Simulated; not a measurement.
# Charge state −1 of V_O-Zn_Al in Al2O3 (R-3c), part 2 of 2

How does the lattice of Al2O3 (R-3c) respond to V_O-Zn_Al at charge −1, and which states lie at the filling edge? The model is a cell of 80 host atoms with 1 site emptied and Zn put on another atom's site.

Plane-wave PAW DFT, PBEsol; relaxation and single points of a defect supercell at fixed charge in a uniform background.

So far: The starting structure; Relaxation, PBEsol.

### 3. Single point on the relaxed structure

Level of this step: plane-wave PAW DFT, PBEsol; single point of a charged defect supercell on the structure relaxed with PBEsol; PAW set soft_1.

Defect states can disperse in a cell of this size, so the energy is taken again at a 2×2×2 shifted mesh, on the relaxed structure. This run also reports how far each state near the gap is spread, and the spin density at the nuclei.

The sampling is now a 2×2×2 shifted mesh.

Contents of qm1_M2.point/input.yaml:

```yaml
crystal:
  checkpoint: "../qm1_M2.relax.run"
  host: checkpoint
total_charge: -1
basis:
  ecutwfc: 420
  xc_grid: 2
hamiltonian:
  xc: pbesol
  pseudopotentials: { kind: paw, paw: { folder: soft_1 }, xc_functional: pbe }
kpoints:
  mp_grid: { grid: [2, 2, 2], shift: [0.5, 0.5, 0.5] }
magnetization:
  spin_polarized: true
  initial_magnetization: 2
  spin_locking: { lock_magnetization: hard }
scf:
  occupations: { method: fermi_dirac, width: 0.01 }
  max_iter: 60
output:
  forces: true
  eigenvalues: true
  charged_corrections:
    epsilon: [3.29, 3.29, 3.26]
    static_epsilon: [9.66, 9.66, 11.75]
    defect_position: [0.525512, 0.35197, 0.449054]
  eigenstates: { localisation: true }
  populations: true
  efg: {}
  band_densities: [{ bands: [v1, v1] }, { bands: [c1, c1] }]
  write_density: true
  write_potential: true
  volumetric_format: npy
checkpoint:
  read: "../qm1_M2.relax.run"
  write: "../qm1_M2.point.run"
  compress: false
  write_wavefunctions: false
  write_every: 100000
```

The run is started by

```console
dft run input.yaml --threads 4 --pin off --max-ram 7536MiB --backend cpu --events-out ev --progress --plain --runs-dir out
```

Numbers of over 12 decimals in the logs are rounded to 6 here.

The log of the run:

```text
[...]
crystal.checkpoint: the structure is that of <dir>, a `relax` run, at its step 14: its result, under pbesol at a charge of -1 e; 79 atoms read, 0 with a starting moment; crystal.structure_sha256 for this input is
[...]
Crystal: 79 atoms, lattice volume = 684.717 Å³
Basis set: ecut = 420 eV, 13355 PW (Γ), exchange–correlation on 144×144×144 points (8 copies of the dense FFT grid, shifted against one another)
Bands: 274, of which v1, the nominal top of the filled ones, is band 194 counted from 1 (193 counted from 0)
Symmetry: 1 space group operations
[...]
k-points: 4 of 8 (time reversal used)
[...]
Stability of the state it starts from, as read at its close in the collinear treatment: not read negative (Ritz values of 1 − χ₀K, real part plus size of imaginary part, from 1.1 to 1.5, by its mixing steps under no symmetry); [...]
Starting moments: Σ|m| = 2 μB on 79 of 79 sites; this step starts from the density that it was given
[...]
iter 1 solved again at ethr=4.16e-6 eV; its pass at ethr=3.10e-3 eV (dr2=1.61e-2 eV) is discarded
[...]
SCF iter   8: F=-46005.722047 eV  HF=-46005.722047 eV  |F-HF|=8.00e-10  |Δ(HF+E_count)|=   1.56e-8  Δρ=8.23e-7 (↑8.23e-7 ↓7.93e-7)  dr2=1.30e-8  dr2_m=6.21e-10  M=2.000 μB ∫|m|=2.033 μB  ethr=2.58e-11  ⟨swp⟩=16.0  Hψ=15726  notcnv=0
SCF 1 converged in 8 iterations: F = -46005.722047 eV  dr2 = 1.30e-8
[...]
SCF converged after 8 iterations
[...]
Magnetization: 2.0000 μB (195.0000 up, 193.0000 down)
Absolute magnetization: 2.0434 μB (∫|ρ↑−ρ↓|, with the PAW one-centre terms)
[...]
Per-site moments (μB) at R_I (Å): [(0.000223429, 0.775313), (0.102176, 0.823089), (0.00093173, 0.765410), [... 76 left out ...]
Free energy (F): -46005.722047 eV
[...]
Internal energy: -46005.722047 eV  (E = F + TS)
E sigma→0 (E₀):  -46005.722047 eV
Fermi energy:    12.250368 (↑ 13.829625, ↓ 9.462825) eV
[...]
--- Forces (eV/Å), atoms counted from 1 ---
  atom   1  Al     0.00970420    -0.02290592     0.04582058
  atom   2  Zn     0.06891359    -0.04534270     0.05025129
  [... 13 atoms left out ...]
  atom  16  O      0.03321517    -0.10100697     0.00159763
  [... 1 atom left out ...]
  atom  18  O     -0.00767613    -0.03525368    -0.12661091
  [... 1 atom left out ...]
  atom  20  O     -0.13064489    -0.05366718     0.01825960
  [... 5 atoms left out ...]
  atom  26  O     -0.04581622     0.04241835     0.00533562
  [... 14 atoms left out ...]
  atom  41  Al     0.01519651    -0.07250903    -0.09453159
  [... 5 atoms left out ...]
  atom  47  O      0.01405284     0.01320429    -0.04473251
  [... 4 atoms left out ...]
  atom  52  Al    -0.10052077     0.04251554     0.11418749
  atom  53  Al    -0.02259601     0.08926870    -0.11343296
  [... 2 atoms left out ...]
  atom  56  O      0.00349845    -0.00957517     0.04397268
  [... 23 atoms left out ...]
  max |Σ_I F_I| component: 3.86e-5 eV/Å
--- PAW observables at the nuclei: V_zz in 10²¹ V/m², potentials from the cell's mean, atoms counted from 1 ---
  [... 2 lines on atoms farther from the defect left out ...]
  atom   2  Zn V_zz =    +7.541887   η = 0.4125   by run symmetry: allowed
            electrostatic potential = -3946.159167 V   contact ρ = 169694.768741 e/Å³   contact ρ_s (e/Å³): all electrons +20.332764, valence +20.404851
  [... 26 lines on atoms farther from the defect left out ...]
  atom  16  O  V_zz =    -4.296383   η = 0.4063   by run symmetry: allowed
[...]
atom  18  O  V_zz =    -4.008149   η = 0.3988   by run symmetry: allowed
[...]
atom  20  O  V_zz =    -3.264284   η = 0.1996   by run symmetry: allowed
[...]
atom  26  O  V_zz =    -2.749485   η = 0.8562   by run symmetry: allowed
[...]
atom  41  Al V_zz =    -1.049901   η = 0.6783   by run symmetry: allowed
[...]
atom  47  O  V_zz =    +2.792343   η = 0.9272   by run symmetry: allowed
[...]
atom  52  Al V_zz =    -1.258316   η = 0.6953   by run symmetry: allowed
[...]
atom  53  Al V_zz =    +1.521712   η = 0.1394   by run symmetry: allowed
[...]
atom  56  O  V_zz =    -3.852853   η = 0.5127   by run symmetry: allowed
[...]
F Makov-Payne    = n/a  (the rows are of the electrons' constant alone; dft place-levels tells what screens the charge)
[...]
--- Band table (eV; the first three rows and the last of 8) ---
[...]
[... further k-points left out ...]
--- Löwdin populations: 79 sites ---
  site symbol       q [e]    m [muB]
     0     Al      1.7912     0.0028
     1     Zn     10.6329     0.2325
  [... 13 atoms left out ...]
    15      O      6.7714     0.0469
  [... 1 atom left out ...]
    17      O      6.8421     0.0890
  [... 1 atom left out ...]
    19      O      6.8690     0.0424
  [... 5 atoms left out ...]
    25      O      6.8642     0.0273
  [... 14 atoms left out ...]
    40     Al      2.0611     0.4661
  [... 5 atoms left out ...]
    46      O      6.8374     0.0469
  [... 4 atoms left out ...]
    51     Al      1.9944     0.3008
    52     Al      1.8731     0.1961
  [... 2 atoms left out ...]
    55      O      6.7781     0.0207
  [... 23 atoms left out ...]
  spilling = 0.008215 (of n_electrons = 388.000000)
--- Band densities, each state counted as filled ---
  window                                       electrons  max residual (eV)  cut levels
  bands: [v1, v1]                    1.000000 + 1.000000             1.3e-4           0
  bands: [c1, c1]                    1.000000 + 1.000000             1.9e-4           0
```

Elapsed: 2.5 min, on 4 threads of Arm Neoverse V1, shared host; peak memory 4 GiB.

Under PBEsol at a 2×2×2 shifted mesh the largest force component on this structure is 0.14 eV/Å, so it isn't at rest in these settings.

From eigenstates.tsv, first k-point; energies on the run's zero. The participation number counts the atoms that a state is spread over, of 79; bands count from 0.

| spin | band | energy (eV) | occupation | participation | largest share on | share |
| --- | --- | --- | --- | --- | --- | --- |
| down | 187 | 7.213 | 1.00 | 35.9 | O47 | 0.07 |
| down | 188 | 7.324 | 1.00 | 40.3 | O6 | 0.06 |
| down | 189 | 7.362 | 1.00 | 27.5 | O47 | 0.11 |
| down | 190 | 7.469 | 1.00 | 17.4 | O18 | 0.15 |
| down | 191 | 7.693 | 1.00 | 3.9 | O25 | 0.49 |
| down | 192 | 8.015 | 1.00 | 8.5 | O18 | 0.21 |
| down | 193 | 10.906 | 0.00 | 8.8 | Zn2 | 0.27 |
| down | 194 | 14.001 | 0.00 | 75.0 | Zn2 | 0.03 |
| down | 195 | 14.840 | 0.00 | 13.8 | Zn2 | 0.17 |
| down | 196 | 15.309 | 0.00 | 34.8 | Zn2 | 0.11 |
| down | 197 | 15.409 | 0.00 | 16.9 | Al41 | 0.12 |
| up | 189 | 7.328 | 1.00 | 39.4 | O47 | 0.06 |
| up | 190 | 7.413 | 1.00 | 24.2 | O18 | 0.11 |
| up | 191 | 7.663 | 1.00 | 4.0 | O25 | 0.48 |
| up | 192 | 7.919 | 1.00 | 9.1 | O18 | 0.19 |
| up | 193 | 9.558 | 1.00 | 9.9 | Zn2 | 0.23 |
| up | 194 | 13.555 | 1.00 | 12.7 | Al41 | 0.17 |
| up | 195 | 14.064 | 0.00 | 59.4 | Al41 | 0.06 |
| up | 196 | 14.737 | 0.00 | 11.6 | Al53 | 0.17 |
| up | 197 | 14.933 | 0.00 | 19.0 | Zn2 | 0.15 |
| up | 198 | 15.539 | 0.00 | 68.6 | Al53 | 0.04 |
| up | 199 | 16.352 | 0.00 | 65.2 | O8 | 0.02 |

Under PBEsol at the first k-point of a 2×2×2 shifted mesh, the highest filled state is spin up, spread over 13 of 79 atoms, and the lowest empty one, 2.65 eV below it, is spin down, spread over 9 of 79 atoms.

Löwdin populations of the atoms near the centre, and their excess over far atoms of the same element, which can also hold differences between inequivalent host sites (the log counts sites from 0):

| atom | distance from the centre (Å) | electrons | excess |
| --- | --- | --- | --- |
| Zn2 | 0.62 | 10.633 | - |
| Al52 | 2.26 | 1.994 | 0.239 |
| O47 | 2.29 | 6.837 | 0.059 |
| O26 | 2.31 | 6.864 | 0.085 |
| O18 | 2.36 | 6.842 | 0.063 |
| O20 | 2.36 | 6.869 | 0.090 |
| Al41 | 2.56 | 2.061 | 0.305 |
| O16 | 2.72 | 6.771 | -0.007 |

The largest moments in the atoms' spheres: Zn2 0.10, O18 0.08, Al41 0.07, O57 0.06, O47 0.04, O16 0.04 μB.

Isotropic hyperfine couplings from the contact spin densities (Fermi contact term with core polarisation, no dipolar part), the largest:

| atom | isotope | distance from the centre (Å) | contact spin density (e/Å³) | A (MHz) |
| --- | --- | --- | --- | --- |
| Al41 | 27Al | 2.56 | 5.30 | 457.4 |
| Zn2 | 67Zn | 0.62 | 20.3 | 422.2 |
| Al52 | 27Al | 2.26 | 2.05 | 176.7 |
| Al53 | 27Al | 2.73 | 0.971 | 83.9 |
| O18 | 17O | 2.36 | 1.61 | -72.1 |
| O57 | 17O | 3.54 | 1.47 | -65.8 |
| O20 | 17O | 2.36 | 0.668 | -30.0 |
| O16 | 17O | 2.72 | 0.631 | -28.3 |
| Al13 | 27Al | 5.26 | 0.315 | 27.2 |
| Al14 | 27Al | 3.90 | 0.304 | 26.3 |

Spin density in the ac plane at fractional y = 0.352, through the centre, with atoms of Al and Zn and O within 0.45 Å of it.

Values in e/Å³, 13 rows by 16 columns, each cell a mean:
```
0.00 0.00 0.00 0.00 0.00 0.00 0.00 0.00 0.00 0.00 0.00 0.00 0.00 0.00 0.00 0.00
0.00 0.00 0.00 0.00 0.00 0.00 0.00 0.00 0.00 0.00 0.00 0.00 0.00 0.00 0.00 0.00
0.00 0.00 0.00 0.00 0.00 0.00 0.00 0.00 0.01 0.00 0.00 0.00 0.00 0.00 0.00 0.00
0.00 0.00 0.00 0.00 0.00 0.00 0.00 0.00 0.02 0.01 0.00 0.00 0.00 0.00 0.00 0.00
0.00 0.00 0.00 0.00 0.00 0.00 0.01 0.01 0.00 0.01 0.00 0.00 0.00 0.00 0.00 0.00
0.00 0.00 0.00 0.00 0.00 0.01 0.04 0.05 0.04 0.02 0.02 0.01 0.00 0.00 0.00 0.00
0.00 0.00 0.00 0.00 0.00 0.01 0.03 0.04 0.06 0.07 0.07 0.05 0.01 0.00 0.00 0.00
0.00 0.00 0.00 0.00 0.00 0.00 0.01 0.04 0.05 0.08 0.10 0.13 0.05 0.00 0.00 0.00
0.00 0.00 0.00 0.00 0.00 0.00 0.00 0.01 0.02 0.03 0.05 0.10 0.05 0.01 0.00 0.00
0.00 0.00 0.00 0.00 0.00 0.00 0.00 0.01 0.06 0.02 0.00 0.02 0.02 0.01 0.00 0.00
0.00 0.00 0.00 0.00 0.00 0.00 0.00 0.00 0.02 0.02 0.00 0.00 0.00 0.00 0.00 0.00
0.00 0.00 0.00 0.00 0.00 0.00 0.00 0.00 0.00 0.01 0.00 0.00 0.00 0.00 0.00 0.00
0.00 0.00 0.00 0.00 0.00 0.00 0.00 0.00 0.00 0.00 0.00 0.00 0.00 0.00 0.00 0.00
```
Columns run along a (10.3 Å), rows up along c (10.3 Å). Atoms in or near the plane, at fractional coordinates: Al at (0.33, 0.33), Zn at (0.46, 0.44), O at (0.03, 0.22), Al at (0.32, 0.82), O at (0.03, 0.72), Al at (0.83, 0.32), O at (0.53, 0.21), Al at (0.82, 0.83), O at (0.53, 0.72).

Electrostatic potential energy in the ac plane at fractional y = 0.352, through the centre, with atoms of Al and Zn and O within 0.45 Å of it. With pseudopotentials it is smooth inside the atoms' cores, unlike the true potential.

Values in eV, 13 rows by 16 columns, each cell a mean:
```
 -1  -8   3   8   7   7  -3  -6  -1  -6   4   8   7   7  -2  -6
  1   7   7   0  -2  -1   5   1   1   7   7  -1  -2  -1   4   1
 -8   9  13   7   1   7  -2   1  -5  10  13   7   0   7  -2  -2
-24 -14  12  13   8   0  -1   1 -24 -14  12  13   8   0  -1   1
  8   1  11  13  13  12  11  11   6  -2  10  13  13  11  10  11
 12  12  12  12  13  12   5   5  11  12  11  12  12   9   6   9
  3   2  10  11  12  11  -7 -25  -9  11  12  12  11   7  -4  -5
 -3  -1   3   3  -1   4   7 -13 -21   4  11   6   0   4   2  -4
  5  10  12   3   2   6   2   9   7  10  12   4   0   5   0   5
-23  -3  13  12   2   0  -4  -4 -20   2  13  12   2   1  -4  -6
 -9 -16  10  13  12   9   7   9 -13 -18  10  13  12   8   5   8
 12  11  11  12  13  11  11  12  13  10  11  12  13  11  11  12
 10  11  12  12  12   7  -1   2  10  11  12  12  12   8   0   3
```
Columns run along a (10.3 Å; values clipped at the 3rd and 97th percentile), rows up along c (10.3 Å). Atoms in or near the plane, at fractional coordinates: Al at (0.33, 0.33), Zn at (0.46, 0.44), O at (0.03, 0.22), Al at (0.32, 0.82), O at (0.03, 0.72), Al at (0.83, 0.32), O at (0.53, 0.21), Al at (0.82, 0.83), O at (0.53, 0.72).

Valence density in the ac plane at fractional y = 0.352, through the centre, with atoms of Al and Zn and O within 0.45 Å of it. It is the smooth field of the valence electrons, not physical close to the nuclei.

Ten steps, logarithmic in the rise over the least value, from '_' (0.1 e/Å³) to '@' (6.5 e/Å³), each cell a mean:
```
==**##**==::..::::------::..--++****++--::..::------::..::
--++**##**==::::::------::..::==**##**++--::::::------::..
::--==++++==--::..::::::::::::::==++++++==::..::::::::::::
==--::::----::..____..::--------::::------::____..::----==
##++--......::::..____::==++****==::......::..____..--++**
@@%%**--..__..::--::..::==**%%@@##++::____::::::....--++##
@@@@%%**::__..::----::::--++%%@@@@##==..__..------::::--**
**%%%%**--..__::------::..::++##%%##++::__..::------::..--
::==++==--..____::::--::....::==++++==::..__..::----::....
....::::::..______..::::::......::::::::..__....::::::....
::::::....____......::--====::..__............::::::::..::
==++++--::........::::==**##++--............::------::::::
==******==::..::::::::--**@@@@**--::......::::::------..::
--++**##**==::::::::::::==##%%##==::....::::::::------::..
::--==++++==--::....::::::--++++==::....::::::::::::::::::
----::::----::..____..::----------::......::..__..::----==
**++--............____::==++**++==::____..::..____..--++**
@@@@##--..__..::::::..::==**%%%%##==::____..::::....--++##
@@@@@@**--__..::----::::--++%%@@@@##==..__..------::::--**
**%%%%**==..__::--==--::..::++%%@@%%++::__..::--==--::::--
::==++++--..__..::----::....::==++**++--..__..::----::....
....::::::..__....::::::........::----::..__....::::::....
::::::....__....::::::::....::::::::..........::::::::..::
==++++==::......::----::..::--======::......::------::..::
```
Columns run along a (10.3 Å), rows up along c (10.3 Å). Atoms in or near the plane, at fractional coordinates: Al at (0.33, 0.33), Zn at (0.46, 0.44), O at (0.03, 0.22), Al at (0.32, 0.82), O at (0.03, 0.72), Al at (0.83, 0.32), O at (0.53, 0.21), Al at (0.82, 0.83), O at (0.53, 0.72).

From the caveats of place-levels on the PBEsol run of this state at a 2×2×2 shifted mesh, each cut to its opening words:

- charge −1 (2 μB): it parts from the run at its places by a charge that spreads by about 1.6 Å along one vector (1.4 Å or more is wide), by its potential at epsilon [3.29, 3.29, [...]
- charge −1 (2 μB): its displacements don't fall off away from the defect: farther atoms stand 0.017 Å off the host's places
- charge −1 (2 μB): its moments are held at its close (magnetization.spin_locking), by a field of 1.344 eV a Bohr magneton, and its energy and levels are of the state that this [...]

### 4. Outcome

```json
{
 "charge": "−1",
 "total moment": "2.00 μB, locked in the input",
 "energy over the lowest state of this charge, uncorrected": "3.82 eV",
 "energy gained in the first finished relaxation of this state as set up": "3.19 eV, from the randomly displaced start",
 "largest displacement from the ideal sites": "0.34 Å",
 "atoms nearest to the centre": "Zn 0.62, Al 2.26, O 2.29, O 2.31, O 2.36, O 2.36 Å",
 "correction by place-levels, image charge and alignment (PBEsol)": "0.30 eV",
 "highest filled state at the first k-point": "spin up, spread over 13 of 79 atoms",
 "lowest empty state at the first k-point": "2.65 eV below it, spin down, spread over 9 of 79 atoms",
 "largest contact hyperfine coupling": "457 MHz (27Al, Al41)"
}
```

What this shows: At charge −1 the cell relaxes by 3.19 eV from its start (a figure that depends in part on that start) in its first finished relaxation; after the last one (PBEsol) atoms stand up to 0.34 Å from the ideal sites; at the first k-point the highest filled state is spread over 13 of 79 atoms and the lowest empty one lies 2.65 eV below it. place-levels (PBEsol) holds charge −1 at 0 μB (lowest) and 2 μB (3.83 eV over the lowest), and puts (0/−1) at 2.75 eV above the valence top, with a gap of 6.04 eV. Another run of this charge, with another spin or start, lies 3.82 eV lower under PBEsol at a 2×2×2 shifted mesh, so this is not the ground state. The energy fell by 3.189 eV from the randomly displaced start; against the sites as typed, Zn2 ends farthest off, by 0.34 Å, once the mean shift is taken out. Limits: PBEsol makes the gap too small and tends to spread out bound carriers; force components of up to 0.14 eV/Å remain in a run at the final settings.

[Logs are printed without paths, hosts, clocks, repeated set-up lines and the standing remarks that a program may print on its own settings, such as how far it seeks lower states.]

[Hosts, paths, dates, database ids (printed as entryN), source tags and the programs' standing remarks are cut or masked in the printed files.]

[A defect's name tells the site on which it was built; relaxed atoms can leave that site.]

[For some hosts the program warned that the k-mesh of the response run may be too coarse for force constants and the static dielectric constant; such warnings are not shown here.]
